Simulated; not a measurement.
## Sensitivity of the G0W0 gap of MoS2 (P-6m2)

A base run on MoS2 (P-6m2), then changed inputs.

Method: G0W0 on LDA, plane waves, PAW; PAW set soft_1.

### 1. The starting structure

Symmetry: P-6m2, No. 187, hexagonal system. Conventional cell: a = 3.184 Å, b = 3.184 Å, c = 28.387 Å, α = 90.00°, β = 90.00°, γ = 120.00°. Nearest to Mo lie 6 S at 2.41 Å. S has 3 Mo at 2.41 Å nearest. Nearest to S lie 3 Mo at 2.41 Å. Nearest to S lie 3 Mo at 2.41 Å. Farther neighbours and most contacts between anions are not listed.

The cell and positions are those that the Materials Project relaxed with its own functionals (PBE, PBE+U or r2SCAN), kept fixed. This is not the form that MoS2 usually takes at ambient conditions.

### 2. The base run: 6×6×1 mesh, 170 empty bands, screening to 45 eV, PAW set soft_1 files

Now the one-shot GW correction: screening in the RPA, then the self-energy of the levels asked for. This step takes PAW set soft_1 files.

File input.yaml:

```yaml
crystal:
  lattice:
    - [3.1840155185, 0.0, 0.0]
    - [-1.5920077592, 2.757438325, 0.0]
    - [0.0, 0.0, 28.3873198]
  atoms:
    - { symbol: Mo, position: [0.66666667, 0.33333333, 0.0] }
    - { symbol: Mo, position: [0.33333333, 0.66666667, 0.77183523] }
    - { symbol: Mo, position: [0.33333333, 0.66666667, 0.22816477] }
    - { symbol: S, position: [0.33333333, 0.66666667, 0.05466588] }
    - { symbol: S, position: [0.66666667, 0.33333333, 0.82650691] }
    - { symbol: S, position: [0.66666667, 0.33333333, 0.28281249] }
    - { symbol: S, position: [0.33333333, 0.66666667, 0.94533412] }
    - { symbol: S, position: [0.66666667, 0.33333333, 0.71718751] }
    - { symbol: S, position: [0.66666667, 0.33333333, 0.17349309] }
kpoints:
  mp_grid: { grid: [6, 6, 1] }
hamiltonian:
  xc: lda
  pseudopotentials: { kind: paw, paw: { folder: soft_1 }, xc_functional: pbe }
scf:
  occupations: { method: fixed }
gw:
  n_empty_bands: 170
  ecut_chi: 45
  qp_bands: [v3, c3]
  qp_kpoints: band_edges
  screening: { model: contour_deformation }
```

Command:

```sh
dft run input.yaml --threads 3 --pin off --max-ram 92160MiB --backend cuda --events-out ev --progress --plain --runs-dir out --devices 1 --max-vram 13GiB
```

Numbers of over 12 decimals in the logs are rounded to 6 here.

Log:

```text
GPUs: using 1 of 1 available (devices: 1).
Engine: dft, x86_64-unknown-linux-gnu
Pseudopotentials: kind: paw
Pseudopotential: Mo, paw, valence charge 14, recommended cutoff 420 eV (normal), soft_1/Mo.paw
Pseudopotential: S, paw, valence charge 6, recommended cutoff 420 eV (normal), soft_1/S.paw
Functional definition: SPW92
  exchange = slater_x
  correlation = pw_c
device memory: the entry about to start is reckoned to put 4.0 GiB on a device that reports 36.5 GiB free (of which the cap on the GPU budget leaves the run 13.0 GiB)
GPU FFT provider: cuFFT
GPU libraries: cuBLAS 13.8.2, cuFFT 12.4.0, cuSOLVER 12.3.4
Crystal: 9 atoms, lattice volume = 249.233 Å³
Basis set: ecut = 420 eV, 4895 PW (Γ)
Bands: 48, of which v1, the nominal top of the filled ones, is band 39 counted from 1 (38 counted from 0)
Symmetry: 12 space group operations
Space group: P-6m2 (ITA 187), of the structure as read, at distance tolerance 6.3e-5 Å
k-points: 7 of 36 (time reversal used)
Non-local potential: Mo, projectors of the file, l = 0: 3, l = 1: 2, l = 2: 2, l = 3: 1
Non-local potential: S, projectors of the file, l = 0: 2, l = 1: 2, l = 2: 1
PAW form: soft (Blöchl's): semilocal exchange-correlation on the pseudo side does not see the compensation charge
PAW frozen core: Mo, regenerated for the run's functional, and the local potential with it (the file was generated under x = pbe(κ = 0.804, μ = 0.219515), c = pbe(β = 0.066725))
PAW frozen core: S, regenerated for the run's functional, and the local potential with it (the file was generated under x = pbe(κ = 0.804, μ = 0.219515), c = pbe(β = 0.066725))
PAW one-centre angular grid: Mo, 590 points (default); XC on 64 Gauss nodes
PAW one-centre angular grid: S, 110 points (default); XC on 64 Gauss nodes
Initial density: superposition of atomic densities (neutral atoms: chi_scale 0, normalization atom)
Initial wavefunctions: pseudopotential atomic-orbital guess
GPU buffer pool allocated for 110592 grid points (all kernels)
GPU transforms: local potential and band sums: pruned to the plane-wave sphere, on 24×24×192
Functional: x = slater, c = lda
SCF iter   1: F=—  HF=-19759.002567 eV  |F-HF|=—  |Δ(HF+E_count)|=         —  Δρ=7.09e-2  dr2=1.90e1  ethr=3.10e-3  ⟨swp⟩=5.6  Hψ=1526  notcnv=0  defer=27
preconditioner: auto → Resta (q_TF=auto, 2.248 Å⁻¹)  ε∞=5.1  [insulator: Δε(μ)=1.176 eV  Ē_g=8.563 eV  n_scr=20 (ndim 8)  ℏωp=17.3 eV  f_vac=0.320  ε∞_Penn≈5.1  vacuum switching on, ρ_ref=5.3e-3 e/Å³]
SCF iter   2: F=—  HF=-19755.303012 eV  |F-HF|=—  |Δ(HF+E_count)|=    3.70e0  Δρ=2.88e-2  dr2=5.42e0  ethr=3.10e-3  ⟨swp⟩=3.9  Hψ=841  notcnv=0  defer=36
SCF iter   3: F=—  HF=-19754.611248 eV  |F-HF|=—  |Δ(HF+E_count)|=   6.92e-1  Δρ=1.49e-2  dr2=5.39e-1  ethr=3.10e-3  ⟨swp⟩=3.0  Hψ=558  notcnv=0  defer=35
[...]
E_vxc        = -1155.777091  (∫ρ·V_xc dr)
  E_paw        = -12760.060542  (= ΣΔE_a)
  E_vpaw       = -549.615462  (= ΣTr[D̂ρ^β])
  E_aug_tail   = 0.000116  (compensation charges beyond the density's cutoff)
  E_ewald      = 12702.230137
  E_core_change = 2.337633  (= ΣΔE_core)
  E_smearing   = -0.000000  (= −TS)
  E_closure    = 0.000000  (closes the sum)
  Σ components = -19754.443119   (vs F -19754.443119, Δ=0.00e0)
--- Band table (eV; the first three rows and the last of 7) ---
  k-point 0: bands = [... 35 lower, 3.0798, 4.0347, 4.4295, 4.7118, 6.9957, 6.9957, 7.0019, 7.0019, ... 5 higher]
  k-point 1: bands = [... 35 lower, 3.4693, 3.8754, 4.0493, 4.1386, 6.4280, 6.5597, 6.7128, 6.7522, ... 5 higher]
  k-point 2: bands = [... 35 lower, 2.8691, 3.2128, 3.2815, 3.3278, 6.3891, 6.4238, 6.4545, 6.4832, ... 5 higher]
  k-point 6: bands = [... 35 lower, 2.1923, 4.1635, 4.1994, 4.2337, 5.8583, 5.8592, 5.8594, 7.0272, ... 5 higher]
--- G₀W₀: contour deformation, 7 samples at zero and on the imaginary axis and 1 off it, 36 q-points, 170 empty bands' worth ---
  eigenvalues of the whole cell's RPA ε∞ on this k-mesh (on a slab, of 1 + 4πα/V) = 2.1770, 10.7941, 10.7941; static W/v taken at q = 0 is 0.199141
  bands read: the sum over 209 bands ends inside a degenerate multiplet in 1 slot, whose members it reads at an even weight; the widest, k=0: bands 209 to 210 (counted from 1) at 1/2 each
  gw.qp_kpoints: band_edges: 6 of 7 stored k-points solved, in 1 pass; an edge of the gap read off the rows below is read off those points alone
    valence top: of the k-points left out ik 2 came nearest to being solved in a further pass, in band 39 (counted from 1, as in the quasiparticle table): it holds the edge there only if its correction is more favourable than any solved in that band by at least 1.286 eV; those differ by 0.306 eV
    conduction bottom: of the k-points left out ik 2 came nearest to being solved in a further pass, in band 40 (counted from 1, as in the quasiparticle table): it holds the edge there only if its correction is more favourable than any solved in that band by at least 0.436 eV; those differ by 0.308 eV
    ik  band        ε_KS         Σx   Σc(E_QP)       V_xc       Z   E_QP_lin       E_QP  E_QP is
     0    37      4.0347   -18.3670     1.3586   -17.5575  0.7328     4.5784     4.5837  root
     0    38      4.4295   -18.9408     1.2930   -18.2287  0.7362     5.0054     5.0103  root
     0    39      4.7118   -19.4141     1.1481   -18.9214  0.7389     5.3621     5.3673  root
     0    40      6.9957   -13.6826    -3.8041   -18.6103  0.7393     8.1664     8.1193  root
     0    41      6.9957   -13.6826    -3.8041   -18.6103  0.7393     8.1664     8.1193  root
     0    42      7.0019   -13.6575    -3.8050   -18.5908  0.7360     8.1808     8.1302  root
     1    37      3.8754   -19.0193     1.5159   -18.0827  0.7309     4.4489     4.4548  root
     1    38      4.0493   -19.2535     1.5156   -18.3157  0.7331     4.6216     4.6270  root
[...]
6    39      4.2337   -19.3998     0.9360   -19.2174  0.7371     4.9802     4.9873  root
     6    40      5.8583   -16.0322    -3.4107   -20.6765  0.7370     7.1287     7.0919  root
     6    41      5.8592   -16.0301    -3.4047   -20.6761  0.7328     7.1404     7.1004  root
     6    42      5.8594   -16.0292    -3.4046   -20.6750  0.7328     7.1405     7.1005  root
[key lines of the parts left out:]
SCF converged after 11 iterations
Free energy (F): -19754.443119 eV
Fermi energy:    4.711845 eV
```

Elapsed: 27 s, on 1 × NVIDIA H100 80GB HBM3 (shared by 6 runs) with 3 threads of AMD EPYC 7R13 (Zen 3), shared host; peak memory 1.2 GiB; 47 s of CPU time.

This step gave:

```
bands summed                                 : 209
RPA ε∞ on this mesh (eigenvalues)            : 2.177, 10.79, 10.79
plane waves in the screening matrix          : 169
q-points in the mesh                         : 36
G0W0 gap on the mesh                         : 1.610 eV
k of the valence top                         : 0, 0, 0
k of the conduction bottom                   : 0.1667, 0.1667, 0
starting gap on the mesh                     : 1.146 eV
Z at the valence top                         : 0.7389
Z at the conduction bottom                   : 0.7464
least direct G0W0 gap on the computed points : 2.105 eV
```

The gap on the mesh goes from 1.15 eV to 1.61 eV, a correction of +0.46 eV, though a band edge has moved to another state.

### 3. Variant: static remainder

This step: G0W0 on LDA, plane waves, norm-conserving pseudopotentials.

Changes to input.yaml since step 2:

```diff
@@ -19,3 +19,3 @@
   xc: lda
-  pseudopotentials: { kind: paw, paw: { folder: soft_1 }, xc_functional: pbe }
+  pseudopotentials: { kind: nc }
 scf:
@@ -23,4 +23,4 @@
 gw:
-  n_empty_bands: 170
-  ecut_chi: 45
+  n_empty_bands: 263
+  ecut_chi: 100
   qp_bands: [v3, c3]
@@ -28 +28,2 @@
   screening: { model: contour_deformation }
+  static_remainder: true
```

Log:

```text
Warning: gw takes pair_densities: pseudo, which can misplace gaps by tens of per cent, since gw.static_remainder lacks the terms of the atoms
GPUs: using 1 of 1 available (devices: 1).
[...]
GPU FFT provider: cuFFT
GPU libraries: cuBLAS 13.8.2, cuFFT 12.4.0, cuSOLVER 12.3.4
Crystal: 9 atoms, lattice volume = 249.233 Å³
Basis set: ecut = 1088.45545 eV, 20415 PW (Γ)
Bands: 48, of which v1, the nominal top of the filled ones, is band 39 counted from 1 (38 counted from 0)
[... 1 set-up line as in the run before ...]
[...]
k-points: 7 of 36 (time reversal used)
[...]
GPU buffer pool allocated for 414720 grid points (all kernels)
[...]
SCF iter   1: F=—  HF=-7563.050958 eV  |F-HF|=—  |Δ(HF+E_count)|=         —  Δρ=7.11e-2  dr2=1.85e1  ethr=3.10e-3  ⟨swp⟩=6.3  Hψ=1567  notcnv=0  defer=38
[...]
SCF iter  11: F=-7558.684096 eV  HF=-7558.684096 eV  |F-HF|=2.76e-10  |Δ(HF+E_count)|=   1.65e-8  Δρ=1.49e-6  dr2=1.15e-8  ethr=1.28e-10  ⟨swp⟩=15.6  Hψ=1756  notcnv=0
SCF 1 converged in 11 iterations: F = -7558.684096 eV  dr2 = 1.15e-8
[...]
NSCF: frozen V_eff on 7 k-points
[...]
G₀W₀ screening: q 1/7
[... further progress lines ...]
SCF converged after 11 iterations
Free energy (F): -7558.684096 eV
[...]
Internal energy: -7558.684096 eV  (E = F + TS)
E sigma→0 (E₀):  -7558.684096 eV
Fermi energy:    4.778413 eV
[...]
--- Band table (eV; the first three rows and the last of 7) ---
  k-point 0: bands = [... 35 lower, 3.1479, 4.1025, 4.4967, 4.7784, 7.0657, 7.0657, 7.0719, 7.0719, ... 5 higher]
  k-point 1: bands = [... 35 lower, 3.5350, 3.9425, 4.1157, 4.2047, 6.4971, 6.6290, 6.7828, 6.8231, ... 5 higher]
  k-point 2: bands = [... 35 lower, 2.9360, 3.2797, 3.3484, 3.3948, 6.4590, 6.4938, 6.5245, 6.5533, ... 5 higher]
  k-point 6: bands = [... 35 lower, 2.2552, 4.2331, 4.2690, 4.3033, 5.9290, 5.9300, 5.9302, 7.0958, ... 5 higher]
[...]
static-remainder magnitude (band-truncation diagnostic): 1.3533 eV
[...]
0    37      4.1025   -16.3091     0.8584   -15.1668  0.7251     3.8167     3.8185  root
     0    38      4.4967   -16.6458     0.7482   -15.5603  0.7276     4.1573     4.1594  root
     0    39      4.7784   -16.9430     0.5662   -16.0569  0.7296     4.4569     4.4585  root
     0    40      7.0657   -11.0838    -4.3448   -15.5228  0.7302     7.1601     7.1598  root
     0    41      7.0657   -11.0838    -4.3448   -15.5228  0.7302     7.1601     7.1598  root
     0    42      7.0719   -11.0617    -4.3365   -15.5064  0.7270     7.1804     7.1801  root
     1    37      3.9425   -16.8434     0.9968   -15.5597  0.7228     3.6538     3.6556  root
     1    38      4.1157   -16.9407     0.9754   -15.6331  0.7245     3.7812     3.7835  root
[...]
6    39      4.3033   -17.0199     0.3585   -16.4559  0.7293     4.0971     4.0978  root
     6    40      5.9290   -13.3180    -4.0056   -17.5511  0.7278     6.1574     6.1565  root
     6    41      5.9300   -13.3160    -3.9891   -17.5507  0.7237     6.1767     6.1755  root
     6    42      5.9302   -13.3153    -3.9890   -17.5498  0.7237     6.1769     6.1757  root
```

The job ended after 68 s (1 × NVIDIA H100 80GB HBM3 (shared by 6 runs) with 3 threads; peak memory 2.2 GiB).

Against the base:

```
              setting            base          variant
                files  PAW set soft_1  norm-conserving
          empty bands             170              263
screening cutoff (eV)              45              100
     static remainder               -             true
```

```
                                    quantity  variant   base
                    starting gap on the mesh    1.151  1.146
                        G0W0 gap on the mesh    1.698  1.610
least direct G0W0 gap on the computed points    2.059  2.105
                        Z at the valence top    0.730  0.739
                  Z at the conduction bottom    0.728  0.746
```

### 4. What came out

| Quantity | Value |
| --- | --- |
| base | 1.61 eV, 27 s |
| static remainder | 1.70 eV, 68 s |

In words: Static remainder: the gap moves by +0.09 eV and the time by a factor of 2.5 (the plane-wave cutoff goes from 420 to 1088.46 eV); such settings are too crude to quote. The variant differs from the base in files, empty bands, screening cutoff and static remainder together, so the change can't be laid to one of them. This option needs pseudo pair densities, which the log warns can misplace gaps. All runs here use a coarse mesh and modest cutoffs; they test settings and are not final values. The many-body steps are scalar-relativistic: spin-orbit coupling is not in them.

[Paths, hosts, dates, memory and timing lines, banners, echoed tables and standing remarks are left out of the program output.]

[Logs are printed without paths, hosts, clocks, repeated set-up lines and the standing remarks that a program may print on its own settings, such as how far it seeks lower states.]

[Runs of the session that timed out or met a known fault of the program may be left out.]

[Cells called generated may have been cut or substituted from an entry of the Crystallography Open Database or the Materials Project.]

[Hosts, paths, dates, database ids (printed as entryN), source tags and the programs' standing remarks are cut or masked in the printed files.]
